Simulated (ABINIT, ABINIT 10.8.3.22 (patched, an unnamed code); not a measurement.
# How the form of the self-energy moves the gap of BN (P6_3mc)

Wanted: the gap of BN (P6_3mc) under several approximations, with cost.

Program: ABINIT 10.8.3.22 (patched build). Level of theory: PBEsol and many-body steps on it, plane waves. Results are calculated unless marked as measured.

The database entry behind the starting cell has ideal inner coordinates that were not refined, so it need not match the best structure at ambient conditions.

### Step 1. The structure

It takes space group P6_3mc (No. 186, hexagonal). The conventional cell has a = 2.536 Å, b = 2.536 Å, c = 4.199 Å, α = 90.00°, β = 90.00°, γ = 120.00°. B has 4 N at 1.56 to 1.57 Å nearest. Nearest to N lie 4 B at 1.56 to 1.57 Å. Farther neighbours and most contacts between anions are not listed.

Coordinates:

```cif
data_structure
_symmetry_space_group_name_H-M 'P6_3mc'
_symmetry_Int_Tables_number 186
_cell_length_a 2.5360
_cell_length_b 2.5360
_cell_length_c 4.1990
_cell_angle_alpha 90.000
_cell_angle_beta 90.000
_cell_angle_gamma 120.000
_cell_volume 23.39
loop_
_atom_site_label
_atom_site_type_symbol
_atom_site_symmetry_multiplicity
_atom_site_Wyckoff_symbol
_atom_site_fract_x
_atom_site_fract_y
_atom_site_fract_z
_atom_site_occupancy
B1 B 2 b 0.66667 0.33333 0.00000 1
N1 N 2 b 0.66667 0.33333 0.37500 1
```

The cell and positions come from the Crystallography Open Database and are kept as given unless a step says otherwise. This is not the form that BN usually takes at ambient conditions.

### Step 2. Empty states on the mesh, 3×3×2 mesh, 49 bands

This step: ABINIT 10.8.3.22 (patched build); DFT, PBEsol, plane waves, norm-conserving pseudopotentials.

The sums over transitions need many empty states on a uniform mesh; this step solves for them.

File run.abi:

```
acell 3*1.0 Angstrom
rprim 
  2.536000000002 -0.000000000000 0.000000000000
  -1.268000000000 2.196240423999 0.000000000000
  0.000000000000 0.000000000000 4.199000000000
ntypat 2
znucl 5 7
natom 4
typat 1 1 2 2
xred 
  0.666666666667 0.333333333333 0.000000000000
  0.333333333333 0.666666666667 0.500000000000
  0.666666666667 0.333333333333 0.375000000000
  0.333333333333 0.666666666667 0.875000000000
pp_dirpath "pseudos"
pseudos "B.upf, N.upf"
ecut 36
ngkpt 3 3 2
nshiftk 1
shiftk 0 0 0
kptopt 1
chksymbreak 0
iscf -2
irdden 1
istwfk *1
nband 49
nbdbuf 4
tolwfr 1e-09
nstep 60
prtvol 0
indata_prefix "in"
outdata_prefix "out"
tmpdata_prefix "tmp"
```

Launch:

```sh
$ abinit run.abi > log
```

Numbers of over 12 decimals in the logs are rounded to 6 here.

What it wrote:

```text
.Version 10.8.3.22 of ABINIT. v10.8.2 released Aug 2026.

 Symmetries : space group P6_3 m c (#186); Bravais hP (primitive hexag.)
[... echo of the input left out ...]
== DATASET  1 ==================================================================
-   mpi_nproc: 1, omp_nthreads: -1 (-1 if OMP is not activated)

--- !DatasetInfo
iteration_state: {dtset: 1, }
dimensions: {natom: 4, nkpt: 6, mband: 49, nsppol: 1, nspinor: 1, nspden: 1, mpw: 1677, }
cutoff_energies: {ecut:  36.0, pawecutdg:  -1.0, }
[...]
2.03670    2.03670    2.18134    2.33836    2.37426    2.37426    2.47227    2.48568
   2.48568    2.64172    2.87426    2.87426    2.87988    3.03429    3.03452    3.08974
   3.09382
 prteigrs : prtvol=0 or 1, do not print more k-points.

== END DATASET(S) ==============================================================
================================================================================

 -outvars: echo values of variables after computation  --------
            nband          49
             nkpt           6
          spgroup         186
 [... the other variables as echoed above ...]

 Calculation completed.
```

Elapsed: 9.1 s, on 1 MPI rank of Arm Neoverse V1, shared host; peak memory 0.06 GiB.

Numbers from this step:

```
gap                                                           : 5.041 eV
k of the valence top                                          : 0, 0, 0
k of the conduction bottom                                    : 0.3333, 0.3333, 0
least direct gap                                              : 8.446 eV
k points computed                                             : 6
lowest point of the top converged band, above the valence top : 63.4194 eV
```

On this mesh the gap is 5.041 eV.

The density comes from a self-consistent run that is not shown.

### Step 3. Screening, 3×3×2 mesh, 23 bands, screening to 114.3 eV

The RPA dielectric matrix is built and inverted for each q.

This step: RPA screening on PBEsol, plane waves, norm-conserving pseudopotentials.

run.abi, as its differences from that of step 2:

```diff
@@ -22,10 +22,11 @@
 chksymbreak 0
-iscf -2
-irdden 1
 istwfk *1
-nband 49
-nbdbuf 4
-tolwfr 1e-09
-nstep 60
-prtvol 0
+occopt 1
+irdwfk 1
+optdriver 3
+nband 23
+ecuteps 4.2
+inclvkb 2
+awtr 1
+symchi 1
 indata_prefix "in"
```

Launch:

```sh
$ abinit run.abi > log
```

What it wrote:

```text
.Version 10.8.3.22 of ABINIT. v10.8.2 released Aug 2026.

 Symmetries : space group P6_3 m c (#186); Bravais hP (primitive hexag.)
[... echo of the input left out ...]
== DATASET  1 ==================================================================
-   mpi_nproc: 1, omp_nthreads: -1 (-1 if OMP is not activated)

--- !DatasetInfo
iteration_state: {dtset: 1, }
dimensions: {natom: 4, nkpt: 6, mband: 23, nsppol: 1, nspinor: 1, nspden: 1, mpw: 1677, }
cutoff_energies: {ecut:  36.0, pawecutdg:  -1.0, }
electrons: {nelect:   1.60000000E+01, charge:   0.00000000E+00, occopt:   1.00000000E+00, tsmear:   1.00000000E-02, }

 SCREENING: Calculation of the susceptibility and dielectric matrices

 Based on a program developped by R.W. Godby, V. Olevano, G. Onida, and L. Reining.
 Incorporated in ABINIT by V. Olevano, G.-M. Rignanese, and M. Torrent.
.Using double precision arithmetic ; gwpc =  8

[... cell and pseudopotentials left out ...]
--------------------------------------------------------------------------------

 ==== K-mesh for the wavefunctions ====
 Number of points in the irreducible wedge :     6
[... list of points left out ...]
 Together with 12 symmetry operations and time-reversal symmetry
 yields    18 points in the full Brillouin Zone.

 ==== Q-mesh for the screening function ====
 Number of points in the irreducible wedge :     6
[... list of points left out ...]
 Together with 12 symmetry operations and time-reversal symmetry
 yields    18 points in the full Brillouin Zone.

 setmesh: FFT mesh size selected  =    15x   15x   30
          total number of points  =         6750

 vcoul_init : cutoff-mode = AUXILIARY_FUNCTION
 q-points for optical limit:   1
     1)      0.000010    0.000020    0.000030

- screening: taking advantage of time-reversal symmetry
- Maximum band index for partially occupied states nbvw = 8
- Remaining bands to be divided among processors   nbcw = 15
- Number of bands treated by each node ~15

 Number of electrons calculated from density =   16.0000; Expected =   16.0000
 average of density, n =  0.101379
 r_s =    1.3304
 omega_plasma =   30.7135 [eV]

 calculating chi0 at frequencies [eV] :
  1    0.000000E+00    0.000000E+00
  2    0.000000E+00    3.071353E+01

--------------------------------------------------------------------------------
  q-point number  1        q = ( 0.000000, 0.000000, 0.000000) [r.l.u.]
--------------------------------------------------------------------------------
[... chi0 elements left out ...]
 For q-point:  0.000010 0.000020 0.000030
  dielectric constant =   5.1957
  dielectric constant without local fields =   5.4719

  Average fulfillment of the sum rule on Im[epsilon] for q-point    1 :     36.85  [%]
[... wings left out ...]
  q-point number  2        q = ( 0.333333, 0.000000, 0.000000) [r.l.u.]
--------------------------------------------------------------------------------
[... chi0 elements left out ...]
  Average fulfillment of the sum rule on Im[epsilon] for q-point    2 :     49.72  [%]

 [... 4 further q-points ...]
```

Elapsed: 2.5 s, on 1 MPI rank; peak memory 0.08 GiB.

Numbers from this step:

```yaml
eps_infinity_with_local_fields_on_this_mesh_along_the_program_s_q_direction: 5.196
the_same_without_local_fields: 5.472
plasma_frequency: 30.71 eV
plane_waves_in_the_screening_matrix: 67
```

Local fields lower ε∞ by 5 %. On a Γ-centred mesh this coarse the value itself is usually too large, while a short band sum pulls it down.

### Step 4. G0W0, Godby-Needs plasmon pole

The self-energy is evaluated for the states that the input lists, and the levels follow from it, in one-shot runs by the linearised quasiparticle equation.

This step: G0W0 on PBEsol, plane waves, norm-conserving pseudopotentials.

run.abi, as its differences from that of step 3:

```diff
@@ -25,8 +25,17 @@
 irdwfk 1
-optdriver 3
+optdriver 4
 nband 23
+gwcalctyp 0
+ecutsigx 36
+symsigma 1
+nkptgw 2
+kptgw 
+  0.0000000000 0.0000000000 0.0000000000
+  0.3333333333 0.3333333333 0.0000000000
+bdgw 
+  7 10
+  7 11
 ecuteps 4.2
-inclvkb 2
-awtr 1
-symchi 1
+irdscr 1
+ppmodel 1
 indata_prefix "in"
```

Launch:

```sh
$ abinit run.abi > log
```

What it wrote:

```text
.Version 10.8.3.22 of ABINIT. v10.8.2 released Aug 2026.

 Symmetries : space group P6_3 m c (#186); Bravais hP (primitive hexag.)
[... echo of the input left out ...]
== DATASET  1 ==================================================================
-   mpi_nproc: 1, omp_nthreads: -1 (-1 if OMP is not activated)

--- !DatasetInfo
iteration_state: {dtset: 1, }
dimensions: {natom: 4, nkpt: 6, mband: 23, nsppol: 1, nspinor: 1, nspden: 1, mpw: 1677, }
cutoff_energies: {ecut:  36.0, pawecutdg:  -1.0, }
electrons: {nelect:   1.60000000E+01, charge:   0.00000000E+00, occopt:   1.00000000E+00, tsmear:   1.00000000E-02, }

 SIGMA: Calculation of the GW corrections

 Based on a program developped by R.W. Godby, V. Olevano, G. Onida, and L. Reining.
 Incorporated in ABINIT by V. Olevano, G.-M. Rignanese, and M. Torrent.
.Using double precision arithmetic ; gwpc =  8

[... cell and pseudopotentials left out ...]
--------------------------------------------------------------------------------

 ==== K-mesh for the wavefunctions ====
 Number of points in the irreducible wedge :     6
[... list of points left out ...]
 Together with 12 symmetry operations and time-reversal symmetry
 yields    18 points in the full Brillouin Zone.

 ==== Q-mesh for screening function ====
 Number of points in the irreducible wedge :     6
[... list of points left out ...]
 Together with 12 symmetry operations and time-reversal symmetry
 yields    18 points in the full Brillouin Zone.

 vcoul_init : cutoff-mode = AUXILIARY_FUNCTION
 q-points for optical limit:   1
     1)      0.000010    0.000020    0.000030
 setmesh: FFT mesh size selected  =    27x   27x   48
          total number of points  =        34992

 Number of electrons calculated from density =   16.0000; Expected =   16.0000
 average of density, n =  0.101379
 r_s =    1.3304
 omega_plasma =   30.7135 [eV]

 === KS Band Gaps ===
  >>>> For spin  1
   Minimum direct gap =   8.4459 [eV], located at k-point      :   0.0000  0.0000  0.0000
   Fundamental gap    =   5.0411 [eV], Top of valence bands at :   0.0000  0.0000  0.0000
                                       Bottom of conduction at :   0.3333  0.3333  0.0000
 SIGMA fundamental parameters:
 PLASMON POLE MODEL  1
 number of plane-waves for SigmaX                 1677
 number of plane-waves for SigmaC and W             67
 number of plane-waves for wavefunctions          1677
 number of bands                                    23
 number of independent spin polarizations            1
 number of spinorial components                      1
 number of k-points in IBZ                           6
 number of q-points in IBZ                           6
 number of symmetry operations                      12
 number of k-points in BZ                           18
 number of q-points in BZ                           18
 number of frequencies for dSigma/dE                 9
 frequency step for dSigma/dE [eV]                0.25
 number of omega for Sigma on real axis              0
 max omega for Sigma on real axis  [eV]           0.00
 zcut for avoiding poles [eV]                     0.10

 EPSILON^-1 parameters (SCR file):
 dimension of the eps^-1 matrix on file             67
 dimension of the eps^-1 matrix used                67
 number of plane-waves for wavefunctions          1677
 number of bands                                    23
 number of q-points in IBZ                           6
 number of frequencies                               2
 number of real frequencies                          1
 number of imag frequencies                          1

 matrix elements of self-energy operator (all in [eV])

 Perturbative Calculation

--- !SelfEnergy_ee
iteration_state: {dtset: 1, }
kpoint     : [   0.000,    0.000,    0.000, ]
spin       : 1
KS_gap     :    8.446
QP_gap     :   10.570
Delta_QP_KS:    2.124
data: !SigmaeeData |
     Band     E0 <VxcDFT>   SigX SigC(E0)      Z dSigC/dE  Sig(E)    E-E0       E
        7   8.522 -18.525 -22.211   4.009   0.835  -0.197 -18.256   0.269   8.792
        8   8.522 -18.525 -22.211   4.009   0.835  -0.197 -18.256   0.269   8.792
        9  16.968 -13.576  -6.745  -4.027   0.854  -0.171 -11.182   2.393  19.361
       10  16.968 -13.576  -6.745  -4.027   0.854  -0.171 -11.182   2.393  19.361

--- !SelfEnergy_ee
iteration_state: {dtset: 1, }
kpoint     : [   0.333,    0.333,    0.000, ]
spin       : 1
KS_gap     :   10.530
QP_gap     :   12.775
Delta_QP_KS:    2.245
data: !SigmaeeData |
     Band     E0 <VxcDFT>   SigX SigC(E0)      Z dSigC/dE  Sig(E)    E-E0       E
        7   3.033 -16.107 -21.018   4.428   0.823  -0.215 -16.505  -0.397   2.636
        8   3.033 -16.108 -21.018   4.428   0.823  -0.215 -16.505  -0.397   2.636
        9  13.563 -12.056  -6.379  -3.544   0.866  -0.155 -10.208   1.848  15.411
       10  22.069 -15.753  -7.525  -4.823   0.826  -0.210 -12.939   2.814  24.883
       11  22.069 -15.753  -7.525  -4.823   0.826  -0.210 -12.939   2.814  24.883

== END DATASET(S) ==============================================================
================================================================================

 -outvars: echo values of variables after computation  --------
           etotal      0.0000000000E+00
            nband          23
             nkpt           6
          spgroup         186
 [... the other variables as echoed above ...]

 Calculation completed.
```

It took 2.3 s on 1 MPI rank; peak memory 0.09 GiB.

Numbers from this step:

* G0W0 gap on the points computed: 6.619 eV
* starting gap on the mesh: 5.041 eV
* k of the valence top: 0, 0, 0
* k of the conduction bottom: 0.3333, 0.3333, 0
* Z at the valence top: 0.835
* Z at the conduction bottom: 0.866
* least direct G0W0 gap on the computed points: 10.57 eV

The gap on the mesh goes from 5.04 eV to 6.62 eV, a correction of +1.58 eV.

### Step 5. G0W0, Hybertsen-Louie plasmon pole

run.abi, as its differences from that of step 4:

```diff
@@ -39,3 +39,3 @@
 irdscr 1
-ppmodel 1
+ppmodel 2
 indata_prefix "in"
```

Launch:

```sh
$ abinit run.abi > log
```

What it wrote:

```text
.Version 10.8.3.22 of ABINIT. v10.8.2 released Aug 2026.

 Symmetries : space group P6_3 m c (#186); Bravais hP (primitive hexag.)
[... echo of the input left out ...]
== DATASET  1 ==================================================================
-   mpi_nproc: 1, omp_nthreads: -1 (-1 if OMP is not activated)

--- !DatasetInfo
iteration_state: {dtset: 1, }
dimensions: {natom: 4, nkpt: 6, mband: 23, nsppol: 1, nspinor: 1, nspden: 1, mpw: 1677, }
cutoff_energies: {ecut:  36.0, pawecutdg:  -1.0, }
electrons: {nelect:   1.60000000E+01, charge:   0.00000000E+00, occopt:   1.00000000E+00, tsmear:   1.00000000E-02, }

 SIGMA: Calculation of the GW corrections

 Based on a program developped by R.W. Godby, V. Olevano, G. Onida, and L. Reining.
 Incorporated in ABINIT by V. Olevano, G.-M. Rignanese, and M. Torrent.
.Using double precision arithmetic ; gwpc =  8

[... cell and pseudopotentials left out ...]
--------------------------------------------------------------------------------

 ==== K-mesh for the wavefunctions ====
 Number of points in the irreducible wedge :     6
[... list of points left out ...]
 Together with 12 symmetry operations and time-reversal symmetry
 yields    18 points in the full Brillouin Zone.

 ==== Q-mesh for screening function ====
 Number of points in the irreducible wedge :     6
[... list of points left out ...]
 Together with 12 symmetry operations and time-reversal symmetry
 yields    18 points in the full Brillouin Zone.

 vcoul_init : cutoff-mode = AUXILIARY_FUNCTION
 q-points for optical limit:   1
     1)      0.000010    0.000020    0.000030
 setmesh: FFT mesh size selected  =    27x   27x   48
          total number of points  =        34992

 Number of electrons calculated from density =   16.0000; Expected =   16.0000
[...]
number of omega for Sigma on real axis              0
 max omega for Sigma on real axis  [eV]           0.00
 zcut for avoiding poles [eV]                     0.10

 EPSILON^-1 parameters (SCR file):
 dimension of the eps^-1 matrix on file             67
 dimension of the eps^-1 matrix used                67
 number of plane-waves for wavefunctions          1677
 number of bands                                    23
 number of q-points in IBZ                           6
 number of frequencies                               2
 number of real frequencies                          1
 number of imag frequencies                          1

 matrix elements of self-energy operator (all in [eV])

 Perturbative Calculation

--- !SelfEnergy_ee
iteration_state: {dtset: 1, }
kpoint     : [   0.000,    0.000,    0.000, ]
spin       : 1
KS_gap     :    8.446
QP_gap     :   10.732
Delta_QP_KS:    2.286
data: !SigmaeeData |
     Band     E0 <VxcDFT>   SigX SigC(E0)      Z dSigC/dE  Sig(E)    E-E0       E
        7   8.522 -18.525 -22.211   3.962   0.867  -0.154 -18.286   0.239   8.761
        8   8.522 -18.525 -22.211   3.962   0.867  -0.154 -18.286   0.239   8.761
        9  16.968 -13.576  -6.745  -3.958   0.879  -0.138 -11.051   2.525  19.493
[...]
--- !SelfEnergy_ee
iteration_state: {dtset: 1, }
kpoint     : [   0.333,    0.333,    0.000, ]
spin       : 1
KS_gap     :   10.530
QP_gap     :   12.876
Delta_QP_KS:    2.346
data: !SigmaeeData |
     Band     E0 <VxcDFT>   SigX SigC(E0)      Z dSigC/dE  Sig(E)    E-E0       E
[...]
10  22.069 -15.753  -7.525  -4.611   0.866  -0.155 -12.622   3.130  25.199
       11  22.069 -15.753  -7.525  -4.611   0.866  -0.155 -12.622   3.131  25.200

== END DATASET(S) ==============================================================
================================================================================

 -outvars: echo values of variables after computation  --------
           etotal      0.0000000000E+00
            nband          23
             nkpt           6
          spgroup         186
 [... the other variables as echoed above ...]

 Calculation completed.
```

The job ended after 2.3 s (1 MPI rank; peak memory 0.09 GiB).

This step gave:

```yaml
g0w0_gap_on_the_points_computed: 6.651 eV
starting_gap_on_the_mesh: 5.041 eV
k_of_the_valence_top: 0, 0, 0
k_of_the_conduction_bottom: 0.3333, 0.3333, 0
z_at_the_valence_top: 0.867
z_at_the_conduction_bottom: 0.887
least_direct_g0w0_gap_on_the_computed_points: 10.73 eV
```

Against G0W0 in ABINIT (3×3×2 mesh, 23 bands, screening to 114.3 eV, Godby-Needs plasmon pole), the gap moves by +0.032 eV.

### Step 6. G0W0, Engel-Farid plasmon pole

run.abi, as its differences from that of step 5:

```diff
@@ -39,3 +39,3 @@
 irdscr 1
-ppmodel 2
+ppmodel 4
 indata_prefix "in"
```

Launch:

```sh
$ abinit run.abi > log
```

What it wrote:

```text
.Version 10.8.3.22 of ABINIT. v10.8.2 released Aug 2026.

 Symmetries : space group P6_3 m c (#186); Bravais hP (primitive hexag.)
[... echo of the input left out ...]
== DATASET  1 ==================================================================
-   mpi_nproc: 1, omp_nthreads: -1 (-1 if OMP is not activated)

--- !DatasetInfo
iteration_state: {dtset: 1, }
dimensions: {natom: 4, nkpt: 6, mband: 23, nsppol: 1, nspinor: 1, nspden: 1, mpw: 1677, }
cutoff_energies: {ecut:  36.0, pawecutdg:  -1.0, }
[...]
Band     E0 <VxcDFT>   SigX SigC(E0)      Z dSigC/dE  Sig(E)    E-E0       E
[...]
10  22.069 -15.753  -7.525  -4.692   0.849  -0.177 -12.750   3.003  25.072
       11  22.069 -15.753  -7.525  -4.692   0.849  -0.177 -12.750   3.003  25.072

== END DATASET(S) ==============================================================
================================================================================

 -outvars: echo values of variables after computation  --------
           etotal      0.0000000000E+00
            nband          23
             nkpt           6
          spgroup         186
 [... the other variables as echoed above ...]

 Calculation completed.
```

It took 2.1 s on 1 MPI rank; peak memory 0.09 GiB.

Numbers from this step:

| Property | Result |
| --- | --- |
| G0W0 gap on the points computed | 6.597 eV |
| starting gap on the mesh | 5.041 eV |
| k of the valence top | 0, 0, 0 |
| k of the conduction bottom | 0.3333, 0.3333, 0 |
| least direct G0W0 gap on the computed points | 10.61 eV |

Against G0W0 in ABINIT (3×3×2 mesh, 23 bands, screening to 114.3 eV, Godby-Needs plasmon pole), the gap moves by −0.022 eV.

(Part 1 of 2 ends here.)

[Paths, hosts, dates, memory and timing lines, banners, echoed tables and standing remarks are left out of the program output.]

[Logs are printed without paths, hosts, clocks, repeated set-up lines and the standing remarks that a program may print on its own settings, such as how far it seeks lower states.]

[Runs of the session that timed out or met a known fault of the program may be left out.]

[Hosts, paths, dates, database ids (printed as entryN), source tags and the programs' standing remarks are cut or masked in the printed files.]

[G0W0 gaps are taken among the corrected bands and points alone; a level outside them can change the order at an edge.]

[Where the unnamed code stands beside ABINIT at settings called matched, ABINIT's density can come from a denser mesh and the files from another edition; pairs whose starting gaps differed by over 0.03 eV were left out, so agreement reads better than it is.]
